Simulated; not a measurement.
## C: convergence and level of theory in optics

How far do the settings move the optical read-outs of C?

Method: DFT, PBE, plane-wave PAW, default files, scalar-relativistic, independent-particle optical response without local fields.

This is a report of a sequence of runs, with most program output left out.

### Step 1. The starting structure

It takes space group Fd-3m (No. 227, cubic). Conventional cell: a = 3.567 Å, b = 3.567 Å, c = 3.567 Å, α = 90.00°, β = 90.00°, γ = 90.00°. C has 4 C at 1.54 Å nearest.

### Step 2. Spectrum

The spectrum is a sum over vertical transitions between filled and empty bands at the fixed density, so many empty bands are needed.

The input, input.yaml:

```yaml
crystal:
  lattice:
    - [0.0, 1.78337, 1.78337]
    - [1.78337, 0.0, 1.78337]
    - [1.78337, 1.78337, 0.0]
  atoms:
    - { symbol: C, position: [0.75, 0.75, 0.75] }
    - { symbol: C, position: [0.5, 0.5, 0.5] }
kpoints:
  mp_grid: { grid: [11, 11, 11] }
scf:
  occupations: { method: fixed }
hamiltonian:
  xc: pbe
  pseudopotentials: { kind: paw }
output:
  optics:
    e_range: [0, 20]
    de: 0.05
    sigma: 0.1
    nscf_kmesh: { grid: [14, 14, 14] }
    bands: { spectra_wanted_up_to: 20 }
```

Launch:

```sh
$ dft run input.yaml --threads 4 --pin off --max-ram 8192MiB --backend cpu --events-out ev --progress --plain --runs-dir out
```

The job ended after 2 s (4 threads of Arm Neoverse V2, shared host; peak memory 0.47 GiB; 6.7 s of CPU time).

Numbers from this step:

```
electronic dielectric constant ε∞, mean over x, y and z (by symmetry where fewer were run) : 5.957
absorption onset, first axis (α over 10⁴ cm⁻¹, or the direct gap if that lies higher)      : 5.594 eV
main peak of Im epsilon, first axis                                                        : 11.11 eV
least direct gap on the mesh                                                               : 5.594 eV
bands summed                                                                               : 13
spectra valid up to                                                                        : 27.19 eV
program's estimate of the k-sum error in Im epsilon                                        : 0.13 %
electrons in the f-sum                                                                     : 6.918
```

The Im ε, any direction has structure finer than the step of the table below, so its rows give means over 0.5 eV, whole bins alone (the curve runs from 0 to 20 eV). Peaks (eV: height): 11.10: 33.9.

Table of Im ε, any direction by photon energy; means over each step:

```
photon energy (eV)  Im ε, any direction
               5.0                    0
               5.5                0.283
               6.0                 1.85
               6.5                 2.61
               7.0                 3.10
               7.5                 3.54
               8.0                 4.00
               8.5                 4.54
               9.0                 5.23
               9.5                 6.16
              10.0                 7.58
              10.5                 10.4
              11.0                 24.5
              11.5                 19.0
              12.0                 11.9
              12.5                 8.95
              13.0                 7.21
              13.5                 6.20
              14.0                 5.62
              14.5                 5.11
              15.0                 4.32
              15.5                 3.90
              16.0                 3.32
              16.5                 2.83
              17.0                 2.43
              17.5                 2.10
              18.0                 1.80
              18.5                 1.54
              19.0                 1.32
              19.5                 1.15
```

### Step 3. Static response with local fields, r2SCAN

A static field by perturbation theory: the induced potential is included, and the Born charges come with it.

This step: DFT, r2SCAN, plane-wave PAW, default files, scalar-relativistic, static field response by perturbation theory with local fields.

input.yaml, the sections that differ from step 2:

```yaml
hamiltonian:
  xc: r2scan
  pseudopotentials: { kind: paw }
dielectric: {}
# crystal, kpoints, scf: as in step 2
# output: removed
```

Wall time 6.2 s (4 threads); peak memory 0.46 GiB; 23 s of CPU time.

This step gave:

- electronic dielectric constant ε∞, mean over x, y and z (by symmetry where fewer were run): 5.789

ε∞ with local fields:

```
5.79 0.00 0.00
0.00 5.79 0.00
0.00 0.00 5.79
```

Diagonal elements. Born, by row:

```
atom  Z*xx (e)  Z*yy (e)  Z*zz (e)
  C1         0         0         0
  C2         0         0         0
```

The ε∞ with local fields is isotropic, 5.79.

### Step 4. All-electron LAPW

An all-electron basis checks the pseudopotential approximation; it sums at mesh points, without interpolation.

This step: DFT, PBE, all-electron LAPW, scalar-relativistic, independent-particle optical response without local fields.

input.yaml, the sections that differ from step 3:

```yaml
hamiltonian:
  xc: pbe
  pseudopotentials: { kind: all_electron, lapw: {} }
output:
  optics:
    e_range: [0, 20]
    de: 0.05
    sigma: 0.1
    nscf_kmesh: { grid: [20, 20, 20] }
    bands: { spectra_wanted_up_to: 20 }
# crystal, kpoints, scf: as in step 3
# dielectric: removed
```

Run time: 5 s. Hardware: 4 threads; peak memory 0.28 GiB.

Read-outs, printed or worked out from the files:

| Quantity | Value |
| --- | --- |
| electronic dielectric constant ε∞, mean over x, y and z (by symmetry where fewer were run) | 5.936 |
| least direct gap on the mesh | 5.600 eV |
| bands summed | 16 |
| spectra valid up to | 27.24 eV |
| electrons in the f-sum | 7.770 |

The sum runs over mesh points 0.15 Å⁻¹ apart with no interpolation, so peaks are partly noise of the mesh and static values carry its error.

The Im ε has structure finer than the step of the table below, so its rows give means over 0.5 eV, whole bins alone (the curve runs from 0 to 20 eV). Peaks (eV: height): base run 11.10: 33.9; all-electron LAPW 10.10: 12.5, 11.05: 31.5, 11.55: 38.5, 12.90: 13.8.

The runs together. Table of Im ε by photon energy; means over each step:

```
photon energy (eV)  base run  all-electron LAPW
               5.0         0                  0
               5.5     0.283              0.169
               6.0      1.85               1.73
               6.5      2.61               2.89
               7.0      3.10               2.84
               7.5      3.54               3.65
               8.0      4.00               4.03
               8.5      4.54               4.65
               9.0      5.23               5.45
               9.5      6.16               5.87
              10.0      7.58               8.38
              10.5      10.4               9.40
              11.0      24.5               23.2
              11.5      19.0               23.9
              12.0      11.9               7.95
              12.5      8.95               7.59
              13.0      7.21               10.8
              13.5      6.20               5.29
              14.0      5.62               4.20
              14.5      5.11               5.29
              15.0      4.32               4.98
              15.5      3.90               4.45
              16.0      3.32               2.68
              16.5      2.83               2.47
              17.0      2.43               2.51
              17.5      2.10               2.65
              18.0      1.80               1.74
              18.5      1.54               1.41
              19.0      1.32               1.04
              19.5      1.15               1.21
```

ε∞ goes from 5.96 to 5.94 and the least direct gap hardly moves (5.594 to 5.600 eV), at 2.5 times the base run's time. This run lacks the estimate for the higher bands; the summed bands alone gave 5.93 in the other. Part of this change is the error of a sum at mesh points without interpolation, not the method.

### Step 5. Norm-conserving files

Norm-conserving potentials need a higher cutoff and treat the core region otherwise than PAW, so they check the potentials.

This step: DFT, PBE, plane waves, norm-conserving files, scalar-relativistic, independent-particle optical response without local fields.

input.yaml, the sections that differ from step 4:

```yaml
hamiltonian:
  xc: pbe
  pseudopotentials: { kind: nc }
output:
  optics:
    e_range: [0, 20]
    de: 0.05
    sigma: 0.1
    nscf_kmesh: { grid: [14, 14, 14] }
    bands: { spectra_wanted_up_to: 20 }
# crystal, kpoints, scf: as in step 4
```

Wall time 1.9 s (4 threads); peak memory 0.48 GiB.

Numbers from this step:

```
electronic dielectric constant ε∞, mean over x, y and z (by symmetry where fewer were run) : 5.930
absorption onset, first axis (α over 10⁴ cm⁻¹, or the direct gap if that lies higher)      : 5.607 eV
least direct gap on the mesh                                                               : 5.607 eV
bands summed                                                                               : 13
program's estimate of the k-sum error in Im epsilon                                        : 0.14 %
electrons in the f-sum                                                                     : 6.857
```

The Im ε has structure finer than the step of the table below, so its rows give means over 0.5 eV, whole bins alone (the curve runs from 0 to 20 eV). Peaks (eV: height): base run 11.10: 33.9; norm-conserving files 11.10: 33.7.

The runs together. Im ε against photon energy; means over each step:

```
photon energy (eV)  base run  norm-conserving files
               5.0         0                      0
               5.5     0.283                  0.252
               6.0      1.85                   1.82
               6.5      2.61                   2.60
               7.0      3.10                   3.09
               7.5      3.54                   3.53
               8.0      4.00                   3.99
               8.5      4.54                   4.53
               9.0      5.23                   5.21
               9.5      6.16                   6.14
              10.0      7.58                   7.56
              10.5      10.4                   10.4
              11.0      24.5                   24.5
              11.5      19.0                   18.8
              12.0      11.9                   11.9
              12.5      8.95                   8.91
              13.0      7.21                   7.17
              13.5      6.20                   6.14
              14.0      5.62                   5.56
              14.5      5.11                   5.08
              15.0      4.32                   4.29
              15.5      3.90                   3.88
              16.0      3.32                   3.31
              16.5      2.83                   2.82
              17.0      2.43                   2.42
              17.5      2.10                   2.09
              18.0      1.80                   1.79
              18.5      1.54                   1.53
              19.0      1.32                   1.31
              19.5      1.15                   1.14
```

ε∞ goes from 5.96 to 5.93, the least direct gap goes from 5.59 to 5.61 eV, the onset goes from 5.59 to 5.61 eV and the main peak stays at 11.1 eV, at about the same cost.

### Step 6. Runs side by side

Missteps, static runs and runs along another axis are left out of this table.

Times are for 4 threads of Arm Neoverse V2, shared host. The series side by side:

```
no.                                  run  electronic dielectric constant ε∞, mean over x, y and z (by symmetry where fewer were run)  least direct gap on the mesh (eV)   time  memory (GiB)
  1                             spectrum                                                                                       5.957                              5.594    2 s          0.47
  2  all-electron LAPW (k not converged)                                                                                       5.936                              5.600    5 s          0.28
  3                norm-conserving files                                                                                       5.930                              5.607  1.9 s          0.48
```

### Step 7. Results

| Quantity | Value |
| --- | --- |
| electronic dielectric constant ε∞, mean over x, y and z (by symmetry where fewer were run) (independent particles) | 5.96 |
| absorption onset, first axis (α over 10⁴ cm⁻¹, or the direct gap if that lies higher) | 5.59 eV |
| main peak of Im epsilon, first axis | 11.1 eV |
| electronic dielectric constant ε∞, mean over x, y and z (by symmetry where fewer were run) (static response with local fields, r2SCAN) | 5.79 |

In words: ε∞ changes by under 1 % in “norm-conserving files” and “all-electron LAPW, against the summed bands alone”. Lines 0.1 eV wide carry a tail of absorption under the direct gap, past the threshold already at 5.53 eV. In the base spectrum excitons and phonon-assisted transitions are missing, and so are local fields; PBE gaps are as a rule too small, which pulls the onset down and ε∞ up. In the base run ε includes the program's bounded estimate of what the bands above those summed add.

[Logs are printed without paths, hosts, clocks, repeated set-up lines and the standing remarks that a program may print on its own settings, such as how far it seeks lower states.]

[Hosts, paths, dates, database ids (printed as entryN), source tags and the programs' standing remarks are cut or masked in the printed files.]
